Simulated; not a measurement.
# SiO2 (P3_221): a many-body input that goes wrong, and its mend

Aim: the G0W0 gap of SiO2 (P3_221). The first input has a fault.

Method: G0W0 on PBE, plane waves, PAW; PAW set soft_1.

## 1. The starting structure

The structure is trigonal, space group P3_221 (No. 154). The conventional cell has a = 4.916 Å, b = 4.916 Å, c = 5.408 Å, α = 90.00°, β = 90.00°, γ = 120.00°. Si has 4 O at 1.61 Å nearest. O has 2 Si at 1.61 Å nearest. Farther neighbours and most contacts between anions are not listed.

The cell and positions come from the Crystallography Open Database and are kept as given unless a step says otherwise.

## 2. First try

input.yaml

```yaml
crystal:
  lattice:
    - [4.91636, 0.0, 0.0]
    - [-2.45818, 4.2576926541, 0.0]
    - [0.0, 0.0, 5.4084]
  atoms:
    - { symbol: Si, position: [0.46973, 0.0, 0.6666666667] }
    - { symbol: Si, position: [0.0, 0.46973, 0.3333333333] }
    - { symbol: Si, position: [0.53027, 0.53027, 0.0] }
    - { symbol: O, position: [0.41354, 0.26758, 0.78558] }
    - { symbol: O, position: [0.73242, 0.14596, 0.4522466667] }
    - { symbol: O, position: [0.85404, 0.58646, 0.1189133333] }
    - { symbol: O, position: [0.26758, 0.41354, 0.21442] }
    - { symbol: O, position: [0.14596, 0.73242, 0.5477533333] }
    - { symbol: O, position: [0.58646, 0.85404, 0.8810866667] }
kpoints:
  mp_grid: { grid: [1, 1, 1] }
hamiltonian:
  xc: pbe
  pseudopotentials: { kind: paw, paw: { folder: soft_1 } }
scf:
  occupations: { method: fixed }
gw:
  n_empty_bands: 119
  ecut_chi: 60
  qp_bands: [v3, c3]
  qp_kpoints: band_edges
  screening: { model: contour_deformation }
```

Started as:

```sh
$ dft run input.yaml --threads 3 --pin off --max-ram 92160MiB --backend cuda --events-out ev --progress --plain --runs-dir out --devices 1 --max-vram 13GiB
```

Numbers of over 12 decimals in the logs are rounded to 6 here.

What it wrote:

```text
GPUs: using 1 of 1 available (devices: 1).
Engine: dft, x86_64-unknown-linux-gnu
Pseudopotentials: kind: paw
Pseudopotential: Si, paw, valence charge 4, recommended cutoff 420 eV (normal), soft_1/Si.paw
Pseudopotential: O, paw, valence charge 6, recommended cutoff 420 eV (normal), soft_1/O.paw
Functional definition: PBE
  parameter kappa = 0.804
  parameter beta = 0.066725
  exchange = pbe_x(kappa = kappa, mu = beta*pi^2/3)
  correlation = pbe_c(beta = beta)
device memory: the entry about to start is reckoned to put 0.7 GiB on a device that reports 42.1 GiB free (of which the cap on the GPU budget leaves the run 13.0 GiB)
GPU FFT provider: cuFFT
GPU libraries: cuBLAS 13.8.2, cuFFT 12.4.0, cuSOLVER 12.3.4
Crystal: 9 atoms, lattice volume = 113.211 Å³
Basis set: ecut = 420 eV, 2209 PW (Γ)
Bands: 33, of which v1, the nominal top of the filled ones, is band 24 counted from 1 (23 counted from 0)
Symmetry: 6 space group operations
Space group: P3221 (ITA 154), of the structure as read, at distance tolerance 4.8e-5 Å
k-points: 1
Non-local potential: Si, projectors of the file, l = 0: 2, l = 1: 2, l = 2: 1
Non-local potential: O, projectors of the file, l = 0: 2, l = 1: 2, l = 2: 1
PAW form: soft (Blöchl's): semilocal exchange-correlation on the pseudo side does not see the compensation charge
PAW one-centre angular grid: Si, 110 points (default); XC on 64 Gauss nodes
PAW one-centre angular grid: O, 110 points (default); XC on 64 Gauss nodes
Initial density: superposition of atomic densities (chi_scale 0.1, normalization cell, long waves kept (reshape's long-wave potential 0.01 eV rms))
Initial wavefunctions: pseudopotential atomic-orbital guess
GPU buffer pool allocated for 51840 grid points (all kernels)
GPU transforms: local potential and band sums: pruned to the plane-wave sphere, on 36×36×40
Functional: x = pbe(κ = 0.804, μ = 0.219515), c = pbe(β = 0.066725)
SCF iter   1: F=—  HF=-5326.830925 eV  |F-HF|=—  |Δ(HF+E_count)|=         —  Δρ=1.37e-1  dr2=1.87e1  ethr=3.10e-3  ⟨swp⟩=5.0  Hψ=148  notcnv=0  defer=4
preconditioner: auto → Resta (q_TF=auto, 2.365 Å⁻¹)  ε∞=2.7  [insulator: Δε(μ)=7.623 eV  Ē_g=18.279 eV  n_scr=22 (ndim 8)  ℏωp=24.2 eV  f_vac=0.003  ε∞_Penn≈2.7]
SCF iter   2: F=—  HF=-5321.607299 eV  |F-HF|=—  |Δ(HF+E_count)|=    5.22e0  Δρ=4.51e-2  dr2=9.52e-1  ethr=3.10e-3  ⟨swp⟩=3.0  Hψ=75  notcnv=0  defer=5
SCF iter   3: F=—  HF=-5321.559807 eV  |F-HF|=—  |Δ(HF+E_count)|=   4.75e-2  Δρ=2.22e-2  dr2=3.04e-1  ethr=1.98e-3  ⟨swp⟩=2.0  Hψ=32  notcnv=0  defer=6
SCF iter   4: F=—  HF=-5321.584033 eV  |F-HF|=—  |Δ(HF+E_count)|=   2.42e-2  Δρ=1.63e-3  dr2=2.35e-3  ethr=6.34e-4  ⟨swp⟩=3.0  Hψ=56  notcnv=0  defer=6
SCF iter   5: F=—  HF=-5321.588687 eV  |F-HF|=—  |Δ(HF+E_count)|=   4.65e-3  Δρ=3.32e-4  dr2=1.56e-4  ethr=4.91e-6  ⟨swp⟩=3.0  Hψ=59  notcnv=0  defer=6
SCF iter   6: F=—  HF=-5321.588945 eV  |F-HF|=—  |Δ(HF+E_count)|=   2.58e-4  Δρ=8.94e-5  dr2=1.18e-5  ethr=3.25e-7  ⟨swp⟩=2.0  Hψ=48  notcnv=0  defer=6
SCF iter   7: F=—  HF=-5321.588959 eV  |F-HF|=—  |Δ(HF+E_count)|=   1.48e-5  Δρ=1.55e-5  dr2=3.06e-7  ethr=2.45e-8  ⟨swp⟩=2.0  Hψ=60  notcnv=0  defer=6
SCF iter   8: F=-5321.588960 eV  HF=-5321.588960 eV  |F-HF|=1.12e-8  |Δ(HF+E_count)|=   4.57e-7  Δρ=2.28e-6  dr2=4.91e-9  ethr=2.08e-10  ⟨swp⟩=15.0  Hψ=188  notcnv=0
SCF 1 converged in 8 iterations: F = -5321.588960 eV  dr2 = 4.91e-9
[...]
device memory: the entry about to start is reckoned to put 0.9 GiB on a device that reports 38.6 GiB free (of which the cap on the GPU budget leaves the run 13.0 GiB)
NSCF: frozen V_eff on 1 k-points
[...]
device memory: the entry about to start is reckoned to put 1.3 GiB on a device that reports 38.5 GiB free (of which the cap on the GPU budget leaves the run 13.0 GiB)
NSCF: frozen V_eff on 1 k-points
G₀W₀ screening: q 1/1
G₀W₀ self-energy: k 1/1
device memory: the entry about to start is reckoned to put 0.5 GiB on a device that reports 38.4 GiB free (of which the cap on the GPU budget leaves the run 13.0 GiB)
NSCF: frozen V_eff on 1 k-points
device memory: the entry about to start is reckoned to put 0.5 GiB on a device that reports 38.5 GiB free (of which the cap on the GPU budget leaves the run 13.0 GiB)
NSCF: frozen V_eff on 1 k-points
device memory: the entry about to start is reckoned to put 0.5 GiB on a device that reports 38.5 GiB free (of which the cap on the GPU budget leaves the run 13.0 GiB)
NSCF: frozen V_eff on 1 k-points
device memory: the entry about to start is reckoned to put 0.5 GiB on a device that reports 38.5 GiB free (of which the cap on the GPU budget leaves the run 13.0 GiB)
NSCF: frozen V_eff on 1 k-points
device memory: the entry about to start is reckoned to put 0.5 GiB on a device that reports 38.4 GiB free (of which the cap on the GPU budget leaves the run 13.0 GiB)
NSCF: frozen V_eff on 1 k-points
SCF converged after 8 iterations
Free energy (F): -5321.588960 eV
Harris-Foulkes:  -5321.588960 eV  (|F-HF|=1.12e-8)
Internal energy: -5321.588960 eV  (E = F + TS)
E sigma→0 (E₀):  -5321.588960 eV
Fermi energy:    2.206150 eV
--- Per-component energies (eV) ---
  E_band       = -205.803578
  E_kinetic    = 1170.117420
  E_local      = -2935.309539  (includes V_loc(G=0)·N_el)
  E_nonlocal   = 381.411112
  E_hartree    = 1075.326998
  E_xc         = -603.201457
  E_vxc        = -697.135631  (∫ρ·V_xc dr)
  E_paw        = -2519.640886  (= ΣΔE_a)
  E_vpaw       = -275.546080  (= ΣTr[D̂ρ^β])
  E_aug_tail   = 0.005034  (compensation charges beyond the density's cutoff)
  E_ewald      = -1890.297640
  E_smearing   = -0.000000  (= −TS)
  E_closure    = -0.000000  (closes the sum)
  Σ components = -5321.588960   (vs F -5321.588960, Δ=0.00e0)
--- Band table (eV) ---
  k-point 0: bands = [... 20 lower, 1.5175, 1.8340, 2.2061, 2.2061, 8.5069, 11.8259, 11.8259, 12.2889, ... 5 higher]
--- G₀W₀: contour deformation, 5 samples at zero and on the imaginary axis and 1 off it, 1 q-point, 119 empty bands' worth ---
  eigenvalues of the whole cell's RPA ε∞ on this k-mesh (on a slab, of 1 + 4πα/V) = 2.6653, 2.7157, 2.7157; static W/v taken at q = 0 is 0.370118
  bands read: the sum over 143 bands ends inside a degenerate multiplet in 1 slot, whose members it reads at an even weight; the widest, k=0: bands 143 to 144 (counted from 1) at 1/2 each
  gw.qp_kpoints: band_edges: 1 of 1 stored k-point solved, in 1 pass; an edge of the gap read off the rows below is read off those points alone
    ik  band        ε_KS         Σx   Σc(E_QP)       V_xc       Z   E_QP_lin       E_QP  E_QP is
     0    22      1.8340   -26.9067     5.1012   -20.3093  0.7931     0.3113     0.3378  root
     0    23      2.2061   -26.7881     5.0332   -20.3207  0.7947     0.7483     0.7721  root
     0    24      2.2061   -26.7881     5.0332   -20.3207  0.7947     0.7483     0.7721  root
     0    25      8.5069    -7.2352    -4.1168   -12.4422  0.8373     9.6086     9.5972  root
     0    26     11.8259    -6.2808    -4.2615   -11.9817  0.8311    13.2877    13.2653  root
     0    27     11.8259    -6.2808    -4.2615   -11.9817  0.8311    13.2877    13.2653  root
```

Wall time 6.3 s (1 × NVIDIA H100 80GB HBM3 (shared by 6 runs) with 3 threads of AMD EPYC 7R13 (Zen 3), shared host); peak memory 1 GiB.

Reading the cycles: dr2 is the Hartree energy of the density residual (eV), the measure of convergence; HF is the Harris–Foulkes estimate of the energy, which meets the free energy F at convergence.

**Diagnosis.**

The run ended normally, though the input holds a fault or crude settings.

The fault: one k-point. One point can't sample the density or the screening of a small cell, and the band edges may lie elsewhere in the zone.

It printed a gap of 8.83 eV, which is an artefact of the settings.

## 3. A better input

G0W0 replaces the xc potential by the self-energy, built once from these orbitals. Only a window of levels is corrected, while the sums run over the empty bands that the input names. This step takes PAW set soft_1 files.

Edit input.yaml of step 2 so:

```diff
@@ -16,3 +16,3 @@
 kpoints:
-  mp_grid: { grid: [1, 1, 1] }
+  mp_grid: { grid: [6, 6, 4] }
 hamiltonian:
@@ -23,4 +23,4 @@
 gw:
-  n_empty_bands: 119
-  ecut_chi: 60
+  n_empty_bands: 102
+  ecut_chi: 54
   qp_bands: [v3, c3]
```

What it wrote:

```text
GPUs: using 1 of 1 available (devices: 1).
[...]
GPU FFT provider: cuFFT
GPU libraries: cuBLAS 13.8.2, cuFFT 12.4.0, cuSOLVER 12.3.4
Crystal: 9 atoms, lattice volume = 113.211 Å³
Basis set: ecut = 420 eV, 2209 PW (Γ)
Bands: 33, of which v1, the nominal top of the filled ones, is band 24 counted from 1 (23 counted from 0)
Symmetry: 6 space group operations
[...]
k-points: 24 of 144 (time reversal used)
[...]
GPU buffer pool allocated for 51840 grid points (all kernels)
[...]
SCF iter   1: F=—  HF=-5327.301246 eV  |F-HF|=—  |Δ(HF+E_count)|=         —  Δρ=1.35e-1  dr2=1.82e1  ethr=3.10e-3  ⟨swp⟩=4.8  Hψ=3624  notcnv=0  defer=143
[...]
SCF iter   8: F=-5322.167110 eV  HF=-5322.167110 eV  |F-HF|=8.16e-9  |Δ(HF+E_count)|=   4.23e-7  Δρ=2.68e-6  dr2=8.08e-9  ethr=2.08e-10  ⟨swp⟩=14.2  Hψ=3991  notcnv=0
SCF 1 converged in 8 iterations: F = -5322.167110 eV  dr2 = 8.08e-9
[...]
0    22      1.8187   -26.3950     4.5391   -20.3059  0.8158     0.2481     0.2686  root
     0    23      2.1901   -26.2848     4.4687   -20.3197  0.8176     0.6752     0.6937  root
     0    24      2.1901   -26.2848     4.4687   -20.3197  0.8176     0.6752     0.6937  root
     0    25      8.4978    -7.8425    -3.3224   -12.4215  0.8727     9.7624     9.7544  root
     0    26     11.8262    -6.6342    -3.5853   -11.9634  0.8634    13.5888    13.5701  root
     0    27     11.8262    -6.6342    -3.5853   -11.9634  0.8634    13.5888    13.5701  root
     1    22      1.9706   -26.5007     4.5311   -20.4459  0.8164     0.4274     0.4469  root
     1    23      2.2799   -26.5713     4.5108   -20.5773  0.8172     0.7785     0.7967  root
[...]
22    24      2.3069   -26.5837     4.4934   -20.6233  0.8178     0.8224     0.8400  root
    22    25     11.4367    -9.8987    -3.7805   -15.7698  0.8550    13.5560    13.5273  root
    22    26     11.7413    -7.2968    -3.4481   -12.3425  0.8626    13.3549    13.3389  root
    22    27     12.1141    -8.5217    -3.5092   -13.8755  0.8570    13.9810    13.9587  root
[key lines of the parts left out:]
SCF converged after 8 iterations
Free energy (F): -5322.167110 eV
Fermi energy:    2.505009 eV
```

Run time: 25 s. Hardware: 1 × NVIDIA H100 80GB HBM3 (shared by 6 runs) with 3 threads; peak memory 1.2 GiB; 36 s of CPU time.

Numbers from this step:

| Item | Value |
| --- | --- |
| bands summed | 126 |
| RPA ε∞ on this mesh (eigenvalues) | 2.358, 2.358, 2.390 |
| plane waves in the screening matrix | 97 |
| q-points in the mesh | 144 |
| G0W0 gap on the mesh | 8.673 eV |
| k of the valence top | 0.3333, 0.3333, 0 |
| k of the conduction bottom | 0, 0, 0 |
| starting gap on the mesh | 5.993 eV |
| Z at the valence top | 0.8185 |
| Z at the conduction bottom | 0.8727 |
| least direct G0W0 gap on the computed points | 9.061 eV |

The gap on the mesh goes from 5.99 eV to 8.67 eV, a correction of +2.68 eV. Between the two edge states, bare exchange in place of the xc potential would open the gap by 10.50 eV, and correlation takes back 7.82 eV.

## 4. Outcome

```yaml
first_try: converged after 6.3 s
better_run: G0W0 gap on the mesh 8.67 eV (6×6×4 mesh, 102 empty bands, screening to 54 eV, PAW set soft_1 files)
```

In words: The second run differs in: mesh, empty bands and screening cutoff (eV). Bands and cutoff are finite, so the gap is not at the basis limit. The miss can reach some tenths of an eV and take either sign; the mesh is an error of its own.

[Paths, hosts, dates, memory and timing lines, banners, echoed tables and standing remarks are left out of the program output.]

[Logs are printed without paths, hosts, clocks, repeated set-up lines and the standing remarks that a program may print on its own settings, such as how far it seeks lower states.]

[Runs of the session that timed out or met a known fault of the program may be left out.]

[Cells called generated may have been cut or substituted from an entry of the Crystallography Open Database or the Materials Project.]

[Hosts, paths, dates, database ids (printed as entryN), source tags and the programs' standing remarks are cut or masked in the printed files.]
